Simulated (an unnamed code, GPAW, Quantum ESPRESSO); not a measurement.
# Monolayer SrHI: surface electronic structure, part 7 of 7

Aim: the bands that angle-resolved photoemission would see on monolayer SrHI, and the vacuum level. Spin–orbit coupling is left out of the bands unless a step names it.

unnamed code, Quantum ESPRESSO 7.5 and GPAW 26.7.0; DFT, LDA, plane-wave PAW, default files, scalar-relativistic (the session's first sound run).

So far. Step 3 (Relaxing the atoms): Moves this large partly reflect the lattice, which isn't this functional's own: the parent crystal stands at -1.9 GPa. Step 4 (Layer-resolved bands, DOS and potential): The largest force component on a free atom is 0.092 eV/Å. The relaxation held a dispersion term that this run leaves out, so the two needn't agree; the term doesn't enter the levels.

## Step 9: GPAW, plane waves (continued)

Level of this step: DFT, LDA, PAW datasets of GPAW, plane waves, scalar-relativistic (GPAW).

Peaks of A(k,E) at the labelled points: for each region the eleven nearest the zero at most, each over 6 % of that point's highest, and the highest may be left out; weight and spread sum the levels within three half widths or 0.3 eV, so near peaks share levels. Peaks of the spectral function, the first 40 of 50 rows:

```
point  weight on  E (eV)  A (1/eV)  weight near the peak  rms spread of levels (eV)
    M      total   -2.31     6.558                     4                      0.028
    M      total   -1.59     4.099                     4                      0.246
    M      total   -1.11     3.821                     4                      0.246
    M      total    3.75     3.265                     2                          0
    M      total    5.53     3.442                     2                          0
    M        top   -2.31     2.988                 1.845                      0.028
    M        top   -1.61     1.621                 1.085                      0.202
    M        top    3.75     1.172                 0.719                          0
    M        top    5.53     1.134                 0.656                          0
    M     middle   -2.33     0.587                 0.311                      0.022
    M     middle   -1.11     2.523                  1.83                      0.181
    M     middle    3.75     0.921                 0.562                          0
    M     middle    5.53     1.171                 0.687                          0
    Γ      total   -3.49      1.69                     1                          0
    Γ      total   -1.93     2.201                     2                      0.244
    Γ      total   -1.07     6.668                     5                      0.163
    Γ      total   -0.17     1.974                     1                          0
    Γ      total    3.53     2.226                     2                      0.202
    Γ      total    3.93     2.635                     5                      0.388
    Γ      total    4.45     5.471                     5                      0.289
    Γ      total    5.09     2.675                     2                      0.169
    Γ      total    5.69     2.005                     2                      0.284
    Γ        top   -3.49     0.376                 0.212                          0
    Γ        top   -1.95     0.879                 0.518                       0.18
    Γ        top   -1.07     3.107                 2.038                      0.087
    Γ        top   -0.17      0.72                 0.348                          0
    Γ        top    3.53     0.851                 0.852                      0.201
    Γ        top    3.91     1.066                 1.615                      0.383
    Γ        top    4.43     1.461                 1.549                      0.325
    Γ        top    5.69     0.483                 0.494                      0.283
    Γ     middle   -3.49     0.937                 0.575                          0
    Γ     middle   -1.47      1.41                 1.055                      0.206
    Γ     middle   -0.15     0.534                 0.305                          0
    Γ     middle    3.51     0.515                 0.292                      0.162
    Γ     middle    4.47     2.546                 1.865                      0.171
    Γ     middle    5.11     1.112                 0.814                      0.167
    X      total   -3.19       3.3                     2                          0
    X      total   -1.73     3.699                     4                      0.285
    X      total   -1.17       3.9                     6                      0.476
    X      total   -0.59     3.631                     4                      0.298
```

From the valence-band maximum. Table of planar mean, electrostatic potential by z:

```
z (Å)  planar mean, electrostatic potential (eV)
  0.0                                       6.01
  0.5                                       6.01
  1.0                                       6.01
  1.5                                       6.01
  2.0                                       6.01
  2.5                                       6.01
  3.0                                       6.01
  3.5                                       6.01
  4.0                                       6.01
  4.5                                       6.00
  5.0                                       5.98
  5.5                                       5.89
  6.0                                       5.50
  6.5                                       3.89
  7.0                                      -1.92
  7.5                                      -10.3
  8.0                                      -6.26
  8.5                                      -5.43
  9.0                                      -7.30
  9.5                                      -1.52
 10.0                                     -0.504
 10.5                                     -0.920
 11.0                                      -6.74
 11.5                                      -6.01
 12.0                                      -5.52
 12.5                                      -10.6
 13.0                                      -3.24
 13.5                                       3.42
 14.0                                       5.38
 14.5                                       5.86
 15.0                                       5.97
 15.5                                       6.00
 16.0                                       6.01
 16.5                                       6.01
 17.0                                       6.01
 17.5                                       6.01
 18.0                                       6.01
 18.5                                       6.01
 19.0                                       6.01
 19.5                                       6.01
```

The DOS has structure finer than the step of the table below, so its rows give means over 1 eV, whole bins alone (the curve runs from -17.4 to 5.55 eV). Peaks (eV: height): -15.8: 30.9, -11.4: 13.8, -1.6: 13.8, -1.1: 8.18, 4.2: 9.68, 4.5: 9.62.

Table of DOS by E, zero at the valence-band maximum; means over each step:

```
E (eV)  DOS (states/eV/cell)
   -16                  11.8
   -15                 0.162
   -14                     0
   -13                     0
   -12                  2.10
   -11                  1.90
   -10                     0
    -9                     0
    -8                     0
    -7                     0
    -6                     0
    -5                     0
    -4                0.0896
    -3                  2.75
    -2                  6.96
    -1                  4.87
     0                  1.34
     1                     0
     2                     0
     3                0.0284
     4                  5.04
     5                  5.73
```

Levels are drawn here with a half width of 0.2 eV, so heights of A(k,E) don't compare between steps with other widths.

## Step 10: The programs side by side

Each program ran the same cell and functional with its own potentials and basis. Levels are from each run's zero of energy.

| quantity | unnamed code | QE | GPAW |
| --- | --- | --- | --- |
| ionisation potential, upper face (eV) | 6.00 | 6.01 | 6.01 |
| level at M (eV) | -2.34 | -2.35 | -2.35 |
| level at M (eV) | -2.29 | -2.30 | -2.29 |
| level at M (eV) | -1.61 | -1.61 | -1.60 |
| level at M (eV) | -1.12 | -1.12 | -1.11 |
| level at Γ (eV) | -1.49 | -1.50 | -1.47 |
| level at Γ (eV) | -1.10 | -1.10 | -1.10 |
| level at Γ (eV) | -1.03 | -1.03 | -1.03 |
| level at Γ (eV) | -0.16 | -0.16 | -0.16 |
| level at X (eV) | -3.19 | -3.19 | -3.19 |
| level at X (eV) | -1.74 | -1.74 | -1.74 |
| level at X (eV) | -1.18 | -1.17 | -1.17 |
| level at X (eV) | -0.58 | -0.58 | -0.57 |

## Step 11: What came out

```json
{
 "ionisation potential": "6.00 eV",
 "electron affinity (Kohn–Sham)": "2.52 eV"
}
```

**Reading.** The valence top of monolayer SrHI lies 6.00 eV below the vacuum and the lowest empty level 2.52 eV. The gap on the path is indirect, from a point between M and Γ to Γ. The scalar-relativistic gap is 1.44 eV wider than in the crystal as given, the usual direction, since the bands that disperse along the stacking narrow in few sheets; relaxation of the sheet may add to it. At 21.2 eV the valence spectrum has its highest listed peaks within 10.1 eV at 1.0 eV (I 5p), 1.6 eV (I 5p) and 2.5 eV (I 5p). At 1486.7 eV the valence spectrum has its highest listed peaks within 13 eV at 1.1 eV (I 5p), 1.6 eV (I 5p) and 11.5 eV (I 5s), and the deeper Sr 4p line at 15.8 eV is higher still (without the spin–orbit splitting that a measurement shows). The shell named is the one with most of the intensity, cross sections included, not always the one with most states there. In the main run, from 1486.7 eV towards hard X-rays the I 5s share grows by 12 points, as its cross section falls more slowly with photon energy than those of the shells it gains on. The plane-wave programs agree on the ionisation potential, upper face to 0.01 eV. Over the 12 levels in this table, those of QE differ from the unnamed code's by 0.001 eV on average and 0.003 eV at most, matching each to the nearest level within 0.3 eV. Over the 12 levels in this table, those of GPAW differ from the unnamed code's by 0.006 eV on average and 0.025 eV at most, matching each to the nearest level within 0.3 eV. The in-plane lattice is the parent's, not this functional's own, and band edges are sensitive to such strain. Spin–orbit coupling is left out, which matters for the heavy atoms here. The affinity uses the Kohn–Sham gap, which is too small, so the true affinity is lower and the true ionisation potential usually higher.

Wall times in the study that this comes from, which may hold more runs than are used here (LDA, SrHI, 6 atoms), on shared hosts:

| program | run | k-mesh | cutoff | hardware | wall time |
| --- | --- | --- | --- | --- | --- |
| unnamed code | SCF, states at listed k-points, fields at the nuclei and DOS | 6×6×1 | 420 eV | 4 threads of AMD EPYC 9R14 (Zen 4) | 7 s |

Each time is that of one step. Some steps read the files of earlier runs, which need not all be listed here.

[Logs are printed without paths, hosts, clocks, repeated set-up lines and the standing remarks that a program may print on its own settings, such as how far it seeks lower states.]

[Hosts, paths, dates, database ids (printed as entryN), source tags and the programs' standing remarks are cut or masked in the printed files.]

[Maps of the electrostatic potential energy from the unnamed code leave out the sawtooth potential of an applied field or a dipole correction, so their vacuum need not be flat; work functions include it.]
